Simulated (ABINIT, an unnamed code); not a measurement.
# BAs (F-43m): the gap against temperature, part 2 of 2

Aim: how phonons shift the band gap of BAs (F-43m), at zero temperature and above.

ABINIT 10.8.3; DFT LDA, scalar-relativistic, plane waves, PseudoDojo norm-conserving pseudopotentials.

So far. Step 8 (Density of states): At 300 K the heat capacity has reached 68 % of the Dulong-Petit value. Step 9 (Modes with the sum rule): Before neutrality was imposed the Born charges missed it by 0.084 e, so ε₀, the LO modes and the intensities above are not converged in mesh or cutoff. The relaxed cell has a = 4.732 Å (conventional setting).

## 11. Band edges against temperature (continued)

Electron-phonon part alone, no thermal expansion. Change of the gap against temperature:

```csv
temperature (K),on the mass shell (meV),linearised quasiparticle (meV)
0,-102,-100
100,-102,-101
200,-107,-105
300,-116,-113
400,-128,-124
500,-144,-138
600,-160,-152
```

At 0 K, on the mass shell, the valence top moves by +58 meV and the conduction bottom by -44 meV; Fan and Debye-Waller terms largely cancel.

## 12. Electron-phonon self-energy

The sum is carried to a 6×6×6 mesh with interpolated potentials, at a broadening of 0.1 eV.

zpr.abi reads:

```
# electron-phonon self-energy
optdriver 7
eph_task 4
getwfk_filepath "nscfo_WFK"
getddb_filepath "all_DDB"
getdvdb_filepath "all_DVDB"
getpot_filepath "gso_POT"
eph_stern 1
ddb_ngqpt 4 4 4
eph_ngqpt_fine 6 6 6
eph_intmeth 1
zcut 0.1 eV
tmesh 0.0 100.0 7
gw_qprange 0
symsigma 1
eph_np_pqbks 1 4 1 1 1
dipquad 0
quadquad 0
prtphdos 0
ph_nqpath 0

# basis, mesh and filling
ecut 34.0
ngkpt 12 12 12
nshiftk 1
shiftk 0.0 0.0 0.0
istwfk *1
occopt 1
nband 15
nstep 100
diemac 9.0
prtebands 0
prtgsr 0
useylm 1

# cell and atoms
acell 6.323198609 6.323198609 6.323198609
rprim 
    -0.7071067812 0.0 0.7071067812
    0.0 0.7071067812 0.7071067812
    -0.7071067812 0.7071067812 0.0
ntypat 2
znucl 5 33
natom 2
typat 1 2
xred 
    0.0 0.0 0.0
    0.25 0.25 0.25
pp_dirpath "./pseudo"
pseudos "B.upf, As.upf"
```

Launch:

```console
$ OMP_NUM_THREADS=1 mpirun -n 4 abinit zpr.abi > zpr.log
```

This step gave:

```yaml
zero_point_shift_of_the_gap: -91 meV
shift_of_the_gap_at_300_k: -110 meV
```

At zero temperature. Terms at the band edges:

```csv
edge,k (fractions),Kohn-Sham level (eV),Fan (meV),Debye-Waller (meV),sum (meV),Z
valence top,0 0 0,6.771,-983,1029,46,0.973
conduction bottom,0.41667 0.41667 0,7.893,-754,709,-45,0.974
```

At 0 K, on the mass shell, the valence top moves by +46 meV and the conduction bottom by -45 meV; Fan and Debye-Waller terms largely cancel.

## 13. Electron-phonon self-energy

The sum is carried to a 12×12×12 mesh with interpolated potentials, at a broadening of 0.1 eV.

Changes to zpr.abi since step 12:

```diff
@@ -9,3 +9,3 @@
 ddb_ngqpt 4 4 4
-eph_ngqpt_fine 6 6 6
+eph_ngqpt_fine 12 12 12
 eph_intmeth 1
```

Read from the output:

* zero-point shift of the gap: -90 meV
* shift of the gap at 300 K: -113 meV

At zero temperature. Terms at the band edges:

```csv
edge,k (fractions),Kohn-Sham level (eV),Fan (meV),Debye-Waller (meV),sum (meV),Z
valence top,0 0 0,6.771,-996,1039,43,0.958
conduction bottom,0.41667 0.41667 0,7.893,-765,718,-47,0.968
```

At 0 K, on the mass shell, the valence top moves by +43 meV and the conduction bottom by -47 meV; Fan and Debye-Waller terms largely cancel.

## 14. Electron-phonon self-energy

On the same mesh the broadening is made smaller; the limit of no broadening needs ever denser meshes.

Changes to zpr.abi since step 13:

```diff
@@ -11,3 +11,3 @@
 eph_intmeth 1
-zcut 0.1 eV
+zcut 0.02 eV
 tmesh 0.0 100.0 7
```

Numbers from this step:

```yaml
zero_point_shift_of_the_gap: -93 meV
shift_of_the_gap_at_300_k: -117 meV
```

At zero temperature. Terms at the band edges:

```csv
edge,k (fractions),Kohn-Sham level (eV),Fan (meV),Debye-Waller (meV),sum (meV),Z
valence top,0 0 0,6.771,-994,1039,45,0.937
conduction bottom,0.41667 0.41667 0,7.893,-767,718,-48,0.95
```

At 0 K, on the mass shell, the valence top moves by +45 meV and the conduction bottom by -48 meV; Fan and Debye-Waller terms largely cancel.

## 15. The sums compared

A converged shift doesn't depend on mesh or broadening.

On the mass shell; meshes finer than the solved one use interpolated potentials. Shifts by mesh:

```csv
q mesh of the sum,broadening (eV),shift at 0 K (meV),shift at 300 K (meV)
4x4x4,0.1,-102,-116
6x6x6,0.1,-91,-110
12x12x12,0.1,-90,-113
12x12x12,0.02,-93,-117
```

## 16. Results

```yaml
space_group_after_relaxation: F-43m
volume_per_atom: 13.2 Å³
highest_optical_zone_centre_mode_no_lo_to_term: 700.7 cm⁻¹
highest_mode_moved_by_the_lo_to_term_probably_not_converged_in_the_k_mesh: 704.7 cm⁻¹
mean_high_frequency_dielectric_constant_probably_not_converged_in_the_k_mesh: 10.00
largest_born_charge_in_size_third_of_the_trace_probably_not_converged_in_the_k_mesh: 0.571 e
mean_static_dielectric_constant_probably_not_converged_in_the_k_mesh: 10.1
q_mesh: 4×4×4
lowest_mode_on_the_q_mesh_acoustic_ones_at_the_zone_centre_apart: 112.0 cm⁻¹
zero_point_energy_per_atom: 82.5 meV
heat_capacity_at_300_k: 17.0 J/(mol atoms K)
vibrational_entropy_at_300_k: 15.6 J/(mol atoms K)
kohn_sham_gap_on_the_mesh: 1.12 eV
zero_point_shift_of_the_gap: -93 meV
shift_of_the_gap_at_300_k: -117 meV
imaginary_modes_on_the_q_mesh: none
```

**Reading.** Electron-phonon coupling alone, on the mass shell and without the expansion of the lattice, changes the 1.12 eV Kohn-Sham gap of BAs (F-43m) by -93 meV at 0 K and by -117 meV at 300 K, in the last sum; the other sums gave -102, -91 and -90 meV at 0 K. At the LDA level the optical modes of BAs (F-43m) at the zone centre (no LO-TO term) lie at 701 cm⁻¹. The base run prints -18 GPa, mostly the error of a finite basis; the relaxation, with a smoothed and higher cutoff, had brought the cell to rest. An error of this size shows a cutoff that is short for these files. Along the directions run, the highest mode that the macroscopic field moves lies at 705 cm⁻¹. Lattice motion raises the mean dielectric constant from 9.995 to 10.11. The Born charges miss their sum rule by 0.084 e, a sign that the k mesh or the cutoff is short for the field response. ε∞, the Born charges and what follows from them are probably not converged in the k mesh. The Lyddane-Sachs-Teller relation holds: (ωLO/ωTO)² is 1.01 and ε₀/ε∞ is 1.01. These are harmonic frequencies at zero temperature: anharmonic shifts and linewidths and thermal expansion are left out.

Calculation against experiment:

| quantity | measured | LDA PseudoDojo norm-conserving, ABINIT |
| --- | --- | --- |
| lattice constant a (Å) | 4.7741 | 4.732 (-0.9 %) |
| band gap (direct gap) (eV) | 4.12 | 3.30 (-0.82 eV) |

Measured values from arxiv:1906.04101 (2019) and arxiv:1911.04914 (2019).

How well it matches: The lattice constant a is off by -0.9 %: fair agreement. The band gap is off by -0.82 eV: a clear miss. Local and semilocal functionals usually give gaps below the measured ones. An optical gap can lie under the band gap by the exciton's binding. Zero-point and thermal motion shift the measured gap. The grades are ours: good and fair within 0.7 and 1.5 % for the lattice constant a. Zero-point motion and thermal expansion (measured at up to 100 K) are not in the computed lattice constants. Limits of convergence are named above.

[Host names and launcher messages were left out of these logs when they were recorded.]

[Logs are printed without paths, hosts, clocks, repeated set-up lines and the standing remarks that a program may print on its own settings, such as how far it seeks lower states.]

[Hosts, paths, dates, database ids (printed as entryN), source tags and the programs' standing remarks are cut or masked in the printed files.]
